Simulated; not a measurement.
## Pb_Si (0) in a 72-atom cell of SiO2 (P3_121)

Aim: the structure, spin and electronic states of Pb_Si in SiO2 (P3_121) with charge 0. The model is a cell of 72 host atoms with 1 Si taken out and 1 Pb put in.

Method: plane-wave PAW DFT, r2SCAN; relaxation and single points of a defect supercell.

## (1) The structure

The cell holds 72 atoms: 23 Si, 48 O and 1 Pb. Its edges and angles: a = 9.842 Å, b = 9.842 Å, c = 10.833 Å, α = 90.0°, β = 90.0°, γ = 120.0°. It derives from SiO2 (space group P3_121). Nearest the centre at fractional (0.266, 0.266, 0.500): Pb10 at 0.00 Å, O9 at 1.61 Å, O14 at 1.61 Å, O16 at 1.62 Å, O4 at 1.62 Å, Si30 at 3.06 Å, Si38 at 3.06 Å, Si12 at 3.06 Å.

The host's dielectric constants go in as inputs: (2.49, 2.49, 2.52) for the electrons alone, (4.64, 4.64, 4.86) with the ions, computed on the host (DFPT, PBEsol, on the r2SCAN cell), and a cell off the functional's own equilibrium shifts the ionic part.

The cell's shortest repeat is 9.8 Å.

The run is spin-polarised, with the moment locked to 2 μB.

## (2) Relaxation, r2SCAN

Each atom starts 0.05 Å or so off its site in a random direction: a symmetric start keeps its symmetry, and would miss off-centre moves and Jahn–Teller distortions. Forces are taken at one point at (¼, ¼, ¼). The moment is locked at 2 μB to get this spin state; other moments, where tried, are runs of their own.

The input, q0_M2.relax/input.yaml:

```yaml
crystal:
  lattice:
    - [9.84220413, 0.0, 0.0]
    - [-4.92110207, 8.52359881, 0.0]
    - [0.0, 0.0, 10.83306953]
  atoms:
    - { symbol: Si, position: [0.26551436, 0.26551436, 0.0] }
    - { symbol: Si, position: [0.0, 0.23448564, 0.33333333] }
    - { symbol: Si, position: [0.23448564, 0.0, 0.16666667] }
    - { symbol: O, position: [0.13451903, 0.2066065, 0.39229212] }
    - { symbol: O, position: [0.2933935, 0.42791253, 0.05895878] }
    - { symbol: O, position: [0.07208747, 0.36548097, 0.22562545] }
    - { symbol: O, position: [0.2066065, 0.13451903, 0.10770788] }
    - { symbol: O, position: [0.36548097, 0.07208747, 0.27437455] }
    - { symbol: O, position: [0.42791253, 0.2933935, 0.44104122] }
    - { symbol: Pb, position: [0.26551436, 0.26551436, 0.5] }
    - { symbol: Si, position: [0.0, 0.23448564, 0.83333333] }
    - { symbol: Si, position: [0.23448564, 0.0, 0.66666667] }
    - { symbol: O, position: [0.13451903, 0.2066065, 0.89229212] }
    - { symbol: O, position: [0.2933935, 0.42791253, 0.55895878] }
    - { symbol: O, position: [0.07208747, 0.36548097, 0.72562545] }
    - { symbol: O, position: [0.2066065, 0.13451903, 0.60770788] }
    - { symbol: O, position: [0.36548097, 0.07208747, 0.77437455] }
    - { symbol: O, position: [0.42791253, 0.2933935, 0.94104122] }
    - { symbol: Si, position: [0.26551436, 0.76551436, 0.0] }
    - { symbol: Si, position: [0.0, 0.73448564, 0.33333333] }
    - { symbol: Si, position: [0.23448564, 0.5, 0.16666667] }
    - { symbol: O, position: [0.13451903, 0.7066065, 0.39229212] }
    - { symbol: O, position: [0.2933935, 0.92791253, 0.05895878] }
    - { symbol: O, position: [0.07208747, 0.86548097, 0.22562545] }
    - { symbol: O, position: [0.2066065, 0.63451903, 0.10770788] }
    - { symbol: O, position: [0.36548097, 0.57208747, 0.27437455] }
    - { symbol: O, position: [0.42791253, 0.7933935, 0.44104122] }
    - { symbol: Si, position: [0.26551436, 0.76551436, 0.5] }
    - { symbol: Si, position: [0.0, 0.73448564, 0.83333333] }
    - { symbol: Si, position: [0.23448564, 0.5, 0.66666667] }
    - { symbol: O, position: [0.13451903, 0.7066065, 0.89229212] }
    - { symbol: O, position: [0.2933935, 0.92791253, 0.55895878] }
    - { symbol: O, position: [0.07208747, 0.86548097, 0.72562545] }
    - { symbol: O, position: [0.2066065, 0.63451903, 0.60770788] }
    - { symbol: O, position: [0.36548097, 0.57208747, 0.77437455] }
    - { symbol: O, position: [0.42791253, 0.7933935, 0.94104122] }
    - { symbol: Si, position: [0.76551436, 0.26551436, 0.0] }
    - { symbol: Si, position: [0.5, 0.23448564, 0.33333333] }
    - { symbol: Si, position: [0.73448564, 0.0, 0.16666667] }
    - { symbol: O, position: [0.63451903, 0.2066065, 0.39229212] }
    - { symbol: O, position: [0.7933935, 0.42791253, 0.05895878] }
    - { symbol: O, position: [0.57208747, 0.36548097, 0.22562545] }
    - { symbol: O, position: [0.7066065, 0.13451903, 0.10770788] }
    - { symbol: O, position: [0.86548097, 0.07208747, 0.27437455] }
    - { symbol: O, position: [0.92791253, 0.2933935, 0.44104122] }
    - { symbol: Si, position: [0.76551436, 0.26551436, 0.5] }
    - { symbol: Si, position: [0.5, 0.23448564, 0.83333333] }
    - { symbol: Si, position: [0.73448564, 0.0, 0.66666667] }
    - { symbol: O, position: [0.63451903, 0.2066065, 0.89229212] }
    - { symbol: O, position: [0.7933935, 0.42791253, 0.55895878] }
    - { symbol: O, position: [0.57208747, 0.36548097, 0.72562545] }
    - { symbol: O, position: [0.7066065, 0.13451903, 0.60770788] }
    - { symbol: O, position: [0.86548097, 0.07208747, 0.77437455] }
    - { symbol: O, position: [0.92791253, 0.2933935, 0.94104122] }
    - { symbol: Si, position: [0.76551436, 0.76551436, 0.0] }
    - { symbol: Si, position: [0.5, 0.73448564, 0.33333333] }
    - { symbol: Si, position: [0.73448564, 0.5, 0.16666667] }
    - { symbol: O, position: [0.63451903, 0.7066065, 0.39229212] }
    - { symbol: O, position: [0.7933935, 0.92791253, 0.05895878] }
    - { symbol: O, position: [0.57208747, 0.86548097, 0.22562545] }
    - { symbol: O, position: [0.7066065, 0.63451903, 0.10770788] }
    - { symbol: O, position: [0.86548097, 0.57208747, 0.27437455] }
    - { symbol: O, position: [0.92791253, 0.7933935, 0.44104122] }
    - { symbol: Si, position: [0.76551436, 0.76551436, 0.5] }
    - { symbol: Si, position: [0.5, 0.73448564, 0.83333333] }
    - { symbol: Si, position: [0.73448564, 0.5, 0.66666667] }
    - { symbol: O, position: [0.63451903, 0.7066065, 0.89229212] }
    - { symbol: O, position: [0.7933935, 0.92791253, 0.55895878] }
    - { symbol: O, position: [0.57208747, 0.86548097, 0.72562545] }
    - { symbol: O, position: [0.7066065, 0.63451903, 0.60770788] }
    - { symbol: O, position: [0.86548097, 0.57208747, 0.77437455] }
    - { symbol: O, position: [0.92791253, 0.7933935, 0.94104122] }
  host:
    repeats: [2, 2, 2]
    atoms:
      - { symbol: Si, position: [0.53102872, 0.53102872, 0.0] }
      - { symbol: Si, position: [0.0, 0.46897128, 0.66666667] }
      # ... 7 more atoms of the perfect host
basis:
  ecutwfc: 500
  xc_grid: 2
hamiltonian:
  xc: r2scan
  pseudopotentials: { kind: paw, paw: { folder: soft_1 } }
kpoints:
  mp_grid: { grid: [1, 1, 1], shift: [0.25, 0.25, 0.25] }
magnetization:
  spin_polarized: true
  initial_magnetization: 2
  spin_locking: { lock_magnetization: hard }
scf:
  occupations: { method: fixed }
  max_iter: 60
output:
  forces: true
  charged_corrections:
    epsilon: [2.49, 2.49, 2.52]
    static_epsilon: [4.64, 4.64, 4.86]
    defect_position: [0.265514, 0.265514, 0.5]
relax:
  f_tol: 0.02
  max_steps: 80
  random_displacement: { amplitude: 0.05, seed: 9824 }
checkpoint:
  write: "../q0_M2.relax.run"
  compress: false
  write_wavefunctions: true
  write_every: 100000
```

The run is started by

```sh
$ dft run input.yaml --threads 4 --pin off --max-ram 15073MiB --backend cpu --events-out ev --progress --plain --runs-dir out
```

Numbers of over 12 decimals in the logs are rounded to 6 here.

The program printed:

```text
[... repeated set-up lines and file paths are left out, and long positions are rounded to six places ...]
Warning: This run holds its total moment fixed (magnetization.spin_locking.lock_magnetization: hard) and mixes its density by anderson or broyden (scf.mixing.algorithm, typed or taken by auto). [...]
Engine: dft, aarch64-unknown-linux-gnu
Pseudopotentials: kind: paw
Pseudopotential: Si, paw, valence charge 4, recommended cutoff 500 eV (meta_gga), soft_1/Si.paw
Pseudopotential: O, paw, valence charge 6, recommended cutoff 500 eV (meta_gga), soft_1/O.paw
Pseudopotential: Pb, paw, valence charge 14, recommended cutoff 500 eV (meta_gga), soft_1/Pb.paw
Functional definition: r2SCAN
  parameter k0 = 0.174
  parameter k1 = 0.065
  parameter a1 = 4.9479
  exchange = r2scan_x(k0 = k0, k1 = k1, a1 = a1)
  correlation = r2scan_c
Crystal: 72 atoms, lattice volume = 908.797 Å³
Basis set: ecut = 500 eV, 23025 PW (Γ), exchange–correlation on 144×144×160 points (8 copies of the dense FFT grid, shifted against one another)
Bands: 270, of which v1, the nominal top of the filled ones, is band 197 counted from 1 (196 counted from 0)
Symmetry: 1 space group operations
k-points: 1
Non-local potential: Si, projectors of the file, l = 0: 2, l = 1: 2, l = 2: 1
Non-local potential: O, projectors of the file, l = 0: 2, l = 1: 2, l = 2: 1
Non-local potential: Pb, projectors of the file, l = 0: 2, l = 1: 2, l = 2: 2, l = 3: 1
PAW form: soft (Blöchl's): semilocal exchange-correlation on the pseudo side does not see the compensation charge
PAW frozen core: Si, regenerated for the run's functional (the file was generated under x = pbe(κ = 0.804, μ = 0.219515), c = pbe(β = 0.066725))
PAW frozen core: O, regenerated for the run's functional (the file was generated under x = pbe(κ = 0.804, μ = 0.219515), c = pbe(β = 0.066725))
PAW frozen core: Pb, regenerated for the run's functional (the file was generated under x = pbe(κ = 0.804, μ = 0.219515), c = pbe(β = 0.066725))
PAW one-centre angular grid: Si, 302 points (default); XC on 160 Gauss nodes
PAW one-centre angular grid: O, 302 points (default); XC on 160 Gauss nodes
PAW one-centre angular grid: Pb, 590 points (default); XC on 160 Gauss nodes
Initial density: superposition of atomic densities (chi_scale 0.1, normalization cell, long waves kept (reshape's long-wave potential 0.18 eV rms))
Starting moments: Σ|m| = 2 μB on 72 of 72 sites
Initial wavefunctions: pseudopotential atomic-orbital guess
Functional: x = r2scan, c = r2scan; τ floored in thin density (d = 2e-4 eV/Å³)
SCF iter   1: F=—  HF=-54003.907300 eV  |F-HF|=—  |Δ(HF+E_count)|=         —  Δρ=6.64e-2 (↑6.64e-2 ↓6.62e-2)  dr2=1.47e2  dr2_τ=4.33e0  dr2_m=1.46e-1  M=2.000 μB ∫|m|=2.027 μB  β_m=1.20  ethr=3.10e-3  ⟨swp⟩=5.0  Hψ=2048  notcnv=0  defer=138
preconditioner: auto → Resta (q_TF=auto, 2.374 Å⁻¹)  ε∞=2.9  [insulator: Δε(μ)=0.030 eV  Ē_g=15.100 eV  n_scr=212 (ndim 8)  ℏωp=20.9 eV  f_vac=0.004  ε∞_Penn≈2.9]
spin=Collinear: Resta preconditioning applied to the charge; magnetization (m = ρ↑ − ρ↓) channel mixes plain (no charge-response kernel on spin).
SCF iter   2: F=—  HF=-53975.841974 eV  |F-HF|=—  |Δ(HF+E_count)|=    2.81e1  Δρ=3.37e-2 (↑3.31e-2 ↓3.37e-2)  dr2=3.69e1  dr2_τ=4.51e-1  dr2_m=2.75e-1  M=2.000 μB ∫|m|=2.159 μB  β_m=1.20  ethr=3.10e-3  ⟨swp⟩=3.5  Hψ=968  notcnv=0  defer=141  κ⁻¹=1.0e0(r=1)
SCF iter   3: F=—  HF=-53972.905521 eV  |F-HF|=—  |Δ(HF+E_count)|=    2.94e0  Δρ=1.72e-2 (↑1.72e-2 ↓1.69e-2)  dr2=5.60e0  dr2_τ=1.05e-1  dr2_m=1.11e-1  M=2.000 μB ∫|m|=2.116 μB  β_m=1.20  ethr=3.10e-3  ⟨swp⟩=3.0  Hψ=923  notcnv=0  defer=141  κ⁻¹=9.5e-2(r=2)
SCF iter   4: F=—  HF=-53973.623535 eV  |F-HF|=—  |Δ(HF+E_count)|=   7.18e-1  Δρ=1.12e-2 (↑1.07e-2 ↓1.12e-2)  dr2=1.95e0  dr2_τ=4.26e-2  dr2_m=1.14e-2  M=2.000 μB ∫|m|=2.144 μB  β_m=1.20  ethr=1.42e-3  ⟨swp⟩=2.5  Hψ=717  notcnv=0  defer=142  κ⁻¹=1.2e-2(r=3)
SCF iter   5: F=—  HF=-53973.940799 eV  |F-HF|=—  |Δ(HF+E_count)|=   3.17e-1  Δρ=4.80e-3 (↑4.80e-3 ↓3.69e-3)  dr2=2.64e-1  dr2_τ=9.05e-3  dr2_m=1.18e-2  M=2.000 μB ∫|m|=2.143 μB  β_m=1.20  ethr=4.95e-4  ⟨swp⟩=3.0  Hψ=819  notcnv=0  defer=142  κ⁻¹=4.1e-3(r=4)
SCF iter   6: F=—  HF=-53974.018431 eV  |F-HF|=—  |Δ(HF+E_count)|=   7.76e-2  Δρ=1.29e-3 (↑1.02e-3 ↓1.29e-3)  dr2=3.08e-2  dr2_τ=9.23e-4  dr2_m=1.98e-3  M=2.000 μB ∫|m|=2.046 μB  β_m=1.20  ethr=6.71e-5  ⟨swp⟩=3.0  Hψ=754  notcnv=0  defer=142  κ⁻¹=5.0e-4(r=5)
SCF iter   7: F=—  HF=-53974.029417 eV  |F-HF|=—  |Δ(HF+E_count)|=   1.10e-2  Δρ=7.83e-4 (↑7.83e-4 ↓6.84e-4)  dr2=1.19e-2  dr2_τ=3.22e-4  dr2_m=1.57e-4  M=2.000 μB ∫|m|=2.039 μB  β_m=1.20  ethr=7.80e-6  ⟨swp⟩=3.0  Hψ=807  notcnv=0  defer=142  κ⁻¹=1.2e-4(r=6)
SCF iter   8: F=—  HF=-53974.035367 eV  |F-HF|=—  |Δ(HF+E_count)|=   5.95e-3  Δρ=4.67e-4 (↑4.14e-4 ↓4.67e-4)  dr2=4.21e-3  dr2_τ=1.01e-4  dr2_m=7.14e-5  M=2.000 μB ∫|m|=2.039 μB  β_m=1.20  ethr=3.02e-6  ⟨swp⟩=2.0  Hψ=800  notcnv=0  defer=142  κ⁻¹=2.6e-5(r=7)
SCF iter   9: F=—  HF=-53974.038840 eV  |F-HF|=—  |Δ(HF+E_count)|=   3.47e-3  Δρ=1.78e-4 (↑1.78e-4 ↓1.71e-4)  dr2=7.07e-4  dr2_τ=1.47e-5  dr2_m=1.95e-5  M=2.000 μB ∫|m|=2.039 μB  β_m=1.20  ethr=1.07e-6  ⟨swp⟩=2.0  Hψ=935  notcnv=0  defer=142  κ⁻¹=8.1e-6(r=8)
SCF iter  10: F=—  HF=-53974.039331 eV  |F-HF|=—  |Δ(HF+E_count)|=   4.91e-4  Δρ=7.68e-5 (↑7.68e-5 ↓6.91e-5)  dr2=1.11e-4  dr2_τ=3.12e-6  dr2_m=4.54e-6  M=2.000 μB ∫|m|=2.039 μB  β_m=1.20  ethr=1.79e-7  ⟨swp⟩=2.0  Hψ=799  notcnv=0  defer=142  κ⁻¹=7.4e-6(r=8)
SCF iter  11: F=—  HF=-53974.039417 eV  |F-HF|=—  |Δ(HF+E_count)|=   8.65e-5  Δρ=4.87e-5 (↑4.42e-5 ↓4.87e-5)  dr2=4.73e-5  dr2_τ=1.02e-6  dr2_m=1.06e-6  M=2.000 μB ∫|m|=2.039 μB  β_m=1.20  ethr=2.83e-8  ⟨swp⟩=2.0  Hψ=800  notcnv=0  defer=142  κ⁻¹=5.7e-6(r=8)
SCF iter  12: F=—  HF=-53974.039442 eV  |F-HF|=—  |Δ(HF+E_count)|=   2.44e-5  Δρ=2.86e-5 (↑2.42e-5 ↓2.86e-5)  dr2=1.35e-5  dr2_τ=4.83e-7  dr2_m=1.19e-6  M=2.000 μB ∫|m|=2.039 μB  β_m=1.20  ethr=1.20e-8  ⟨swp⟩=2.5  Hψ=815  notcnv=0  defer=142  κ⁻¹=6.9e-6(r=8)
SCF iter  13: F=—  HF=-53974.039451 eV  |F-HF|=—  |Δ(HF+E_count)|=   9.52e-6  Δρ=1.54e-5 (↑1.17e-5 ↓1.54e-5)  dr2=3.67e-6  dr2_τ=1.19e-7  dr2_m=3.77e-7  M=2.000 μB ∫|m|=2.039 μB  β_m=1.20  ethr=2.54e-9  ⟨swp⟩=4.5  Hψ=1825  notcnv=0  κ⁻¹=1.1e-5(r=8)
SCF iter  14: F=-53974.039454 eV  HF=-53974.039454 eV  |F-HF|=5.39e-7  |Δ(HF+E_count)|=   2.75e-6  Δρ=5.66e-6 (↑5.19e-6 ↓5.66e-6)  dr2=6.94e-7  dr2_τ=1.48e-8  dr2_m=2.52e-8  M=2.000 μB ∫|m|=2.039 μB  ethr=9.32e-10  ⟨swp⟩=4.5  Hψ=1629  notcnv=0
SCF 1 converged in 14 iterations: F = -53974.039454 eV  dr2 = 6.94e-7
[...]
relax step  12: F+E_penalty+E_count = -53995.45120364 eV  Δ(F+E_penalty+E_count) = -1.822e-2 eV  max|allowed force component| = 3.026e-1 eV/Å  Δτ_max = 0.0390 Å  (14 SCF iters, accepted)
relax step  13: F+E_penalty+E_count = -53995.46500587 eV  Δ(F+E_penalty+E_count) = -1.380e-2 eV  max|allowed force component| = 9.432e-2 eV/Å  Δτ_max = 0.0318 Å  (6 SCF iters, dr2 threshold 9.16e-5 eV, accepted)
relax step  14: F+E_penalty+E_count = -53995.46834300 eV  Δ(F+E_penalty+E_count) = -3.337e-3 eV  max|allowed force component| = 1.123e-1 eV/Å  Δτ_max = 0.0178 Å  (8 SCF iters, dr2 threshold 8.64e-7 eV, accepted)
relax step  15: F+E_penalty+E_count = -53995.47082739 eV  Δ(F+E_penalty+E_count) = -2.484e-3 eV  max|allowed force component| = 3.173e-2 eV/Å  Δτ_max = 0.0207 Å  (8 SCF iters, dr2 threshold 1.23e-6 eV, accepted)
relax step  16: F+E_penalty+E_count = -53995.42250580 eV  Δ(F+E_penalty+E_count) = +4.832e-2 eV  max|allowed force component| = 4.146e-1 eV/Å  Δτ_max = 0.1197 Å  (13 SCF iters, rejected (line search))
relax step  17: F+E_penalty+E_count = -53995.47254138 eV  Δ(F+E_penalty+E_count) = -1.714e-3 eV  max|allowed force component| = 3.602e-2 eV/Å  Δτ_max = 0.0241 Å  (13 SCF iters, accepted)
relax step  18: F+E_penalty+E_count = -53995.47282068 eV  Δ(F+E_penalty+E_count) = -2.793e-4 eV  max|allowed force component| = 4.235e-2 eV/Å  Δτ_max = 0.0055 Å  (8 SCF iters, accepted)
relax step  19: F+E_penalty+E_count = -53995.47306362 eV  Δ(F+E_penalty+E_count) = -2.429e-4 eV  max|allowed force component| = 1.278e-2 eV/Å  Δτ_max = 0.0041 Å  (6 SCF iters, dr2 threshold 1.79e-6 eV, accepted)
iter 1 solved again at ethr=1.29e-10 eV; its pass at ethr=3.10e-3 eV (dr2=5.09e-7 eV) is discarded
SCF iter   1: F=—  HF=-53995.473064 eV  |F-HF|=—  |Δ(HF+E_count)|=         —  Δρ=5.15e-6 (↑4.42e-6 ↓5.15e-6)  dr2=5.08e-7  dr2_τ=8.75e-9  dr2_m=8.09e-9  M=2.000 μB ∫|m|=2.290 μB  β_m=1.20  ethr=1.29e-10  ⟨swp⟩=1.0  Hψ=1228  notcnv=0  defer=133
SCF iter   2: F=—  HF=-53995.473064 eV  |F-HF|=—  |Δ(HF+E_count)|=   4.35e-8  Δρ=3.24e-6 (↑3.24e-6 ↓3.20e-6)  dr2=2.28e-7  dr2_τ=3.80e-9  dr2_m=5.03e-10  M=2.000 μB ∫|m|=2.290 μB  β_m=1.20  ethr=1.29e-10  ⟨swp⟩=2.0  Hψ=660  notcnv=0  defer=133  κ⁻¹=1.0e0(r=1)
SCF iter   3: F=-53995.473064 eV  HF=-53995.473064 eV  |F-HF|=3.24e-8  |Δ(HF+E_count)|=   7.67e-8  Δρ=1.72e-6 (↑1.61e-6 ↓1.72e-6)  dr2=7.06e-8  dr2_τ=1.11e-9  dr2_m=4.01e-10  M=2.000 μB ∫|m|=2.290 μB  ethr=2.54e-11  ⟨swp⟩=2.0  Hψ=1651  notcnv=0
SCF 20 converged in 3 iterations: F = -53995.473064 eV  dr2 = 7.06e-8
relax step  20: F+E_penalty+E_count = -53995.47306374 eV  Δ(F+E_penalty+E_count) = -1.203e-7 eV  max|allowed force component| = 1.275e-2 eV/Å  Δτ_max = 0.0000 Å  (3 SCF iters, accepted)
NSCF: frozen V_eff on 1 k-points
the band table was solved once a step of the walk had ended and its energy, with any forces and stress, was formed, with the checks that follow a solve (2841 applications of the Hamiltonian). They found nothing against the state; [...]
iter 1 solved again at ethr=1.79e-11 eV; its pass at ethr=3.10e-3 eV (dr2=7.05e-8 eV) is discarded
SCF iter   1: F=—  HF=-53995.473064 eV  |F-HF|=—  |Δ(HF+E_count)|=         —  Δρ=1.72e-6 (↑1.61e-6 ↓1.72e-6)  dr2=7.05e-8  dr2_τ=1.11e-9  dr2_m=4.02e-10  M=2.000 μB ∫|m|=2.290 μB  β_m=1.20  ethr=1.79e-11  ⟨swp⟩=1.0  Hψ=1502  notcnv=0
SCF iter   2: F=-53995.473064 eV  HF=-53995.473064 eV  |F-HF|=2.53e-8  |Δ(HF+E_count)|=   1.63e-8  Δρ=1.20e-6 (↑1.20e-6 ↓1.19e-6)  dr2=3.77e-8  dr2_τ=5.70e-10  dr2_m=5.31e-11  M=2.000 μB ∫|m|=2.290 μB  ethr=1.79e-11  ⟨swp⟩=3.0  Hψ=1270  notcnv=0
SCF 21 converged in 2 iterations: F = -53995.473064 eV  dr2 = 3.77e-8
NSCF: frozen V_eff on 1 k-points
the band table was solved once a step of the walk had ended and its energy, with any forces and stress, was formed, with the checks that follow a solve (1884 applications of the Hamiltonian). They found nothing against the state; [...]
SCF converged after 2 iterations
Stability not checked: this state was not tested for a lower state beside it, because the mixer in use, unlike msr1, does not test its closes by its own steps (another_mixer; see scf.mixing.algorithm and scf.lower_state_search)
Magnetization: 2.0000 μB (198.0000 up, 196.0000 down)
Absolute magnetization: 2.2288 μB (∫|ρ↑−ρ↓|, with the PAW one-centre terms)
Spin contamination: 0.0104 ħ² per cell (⟨S²⟩ above its minimum at these occupations)
Per-site moments (μB) at R_I (Å): [(5.8547630574032906e-6, 0.663628), (-0.000451393, 0.660991), (-2.1475218881628842e-5, 0.662877), [... 69 left out ...]
Free energy (F): -53995.473064 eV
Harris-Foulkes:  -53995.473064 eV  (|F-HF|=2.53e-8)
Internal energy: -53995.473064 eV  (E = F + TS)
E sigma→0 (E₀):  -53995.473064 eV
Fermi energy:    3.751250 (↑ 4.354228, ↓ 2.736415) eV
--- Per-component energies (eV) ---
  E_band       = -1923.454811
  E_kinetic    = 9641.856902
  E_local      = -24231.351870  (includes V_loc(G=0)·N_el)
  E_nonlocal   = 3281.570619
  E_hartree    = 8926.658152
  E_xc         = -4858.547242
  E_vxc        = -6316.895282  (∫ρ·V_xc dr)
  E_paw        = -30308.002732  (= ΣΔE_a)
  E_vpaw       = -2548.546365  (= ΣTr[D̂ρ^β])
  E_aug_tail   = 0.013538  (compensation charges beyond the density's cutoff)
  E_vtau       = 396.581143  (kinetic-family band-sum trace: ∫τ·v_τ [+ j·A + Jᵃ·Aᵃ] dr)
  E_ewald      = -16445.344596
  E_core_change = -2.325833  (= ΣΔE_core)
  E_smearing   = -0.000000  (= −TS)
  E_closure    = -0.000000  (closes the sum)
  Σ components = -53995.473064   (vs F -53995.473064, Δ=0.00e0)
--- Forces (eV/Å), atoms counted from 1 ---
  atom   1  Si    -0.00312170    -0.00252465    -0.00411253
  atom   2  Si     0.00351023    -0.00194304    -0.01128233
  [... 1 atom left out ...]
  atom   4  O     -0.00523717     0.00216870    -0.00267882
  [... 4 atoms left out ...]
  atom   9  O      0.00612813    -0.00028851    -0.00286478
  atom  10  Pb    -0.00640042    -0.00740781     0.00144053
  [... 1 atom left out ...]
  atom  12  Si     0.00258969     0.00593846    -0.00804739
  [... 1 atom left out ...]
  atom  14  O     -0.00055547     0.00157398     0.00318739
  [... 1 atom left out ...]
  atom  16  O     -0.00176724     0.00268935    -0.00025238
  [... 13 atoms left out ...]
  atom  30  Si     0.00401684    -0.00898800     0.00523336
  [... 1 atom left out ...]
  atom  32  O      0.00013178    -0.00358398     0.00324085
  [... 5 atoms left out ...]
  atom  38  Si    -0.00523383    -0.00526463    -0.00408469
  [... 34 atoms left out ...]
  max |Σ_I F_I| component: 2.94e-3 eV/Å
--- Band table (eV) ---
  k-point 0 ↑: bands = ["-18.3475", "-17.9010", "-17.7629", "-17.6854", [... 262 left out ...] "15.0926", "15.1410", "15.2654", "15.2758"]
  k-point 0 ↓: bands = ["-18.0803", "-17.8598", "-17.7509", "-17.6757", [... 262 left out ...] "15.1107", "15.1720", "15.2736", "15.2952"]
--- Relaxed structure (20 steps of the walk, 17 accepted, 0 SCFs on fresh bases) ---
  F+E_penalty+E_count = -53995.47306374 eV   max|allowed force component| = 1.275e-2 eV/Å
  atoms:
    - { symbol: Si, position: [0.275810, 0.275176, 0.000189] }
    - { symbol: Si, position: [-0.007195, 0.216218, 0.318727] }
    [... 1 atom left out ...]
    - { symbol: O, position: [0.120670, 0.165087, 0.347533] }
    [... 4 atoms left out ...]
    - { symbol: O, position: [0.490365, 0.294732, 0.454238] }
    - { symbol: Pb, position: [0.283172, 0.296444, 0.488946] }
    [... 1 atom left out ...]
    - { symbol: Si, position: [0.226496, 0.006670, 0.675804] }
    [... 1 atom left out ...]
    - { symbol: O, position: [0.360423, 0.537774, 0.589100] }
    [... 1 atom left out ...]
    - { symbol: O, position: [0.190248, 0.142178, 0.640454] }
    [... 13 atoms left out ...]
    - { symbol: Si, position: [0.230709, 0.537044, 0.687961] }
    [... 1 atom left out ...]
    - { symbol: O, position: [0.285360, 0.946299, 0.557109] }
    [... 5 atoms left out ...]
    - { symbol: Si, position: [0.523444, 0.227211, 0.330899] }
    [... 34 atoms left out ...]
```

Elapsed: 19 min, on 4 threads of Arm Neoverse V1, shared host; peak memory 3.7 GiB.

[end of part 1 of 2]

[Logs are printed without paths, hosts, clocks, repeated set-up lines and the standing remarks that a program may print on its own settings, such as how far it seeks lower states.]

[Hosts, paths, dates, database ids (printed as entryN), source tags and the programs' standing remarks are cut or masked in the printed files.]

[A defect's name tells the site on which it was built; relaxed atoms can leave that site.]

[For some hosts the program warned that the k-mesh of the response run may be too coarse for force constants and the static dielectric constant; such warnings are not shown here.]
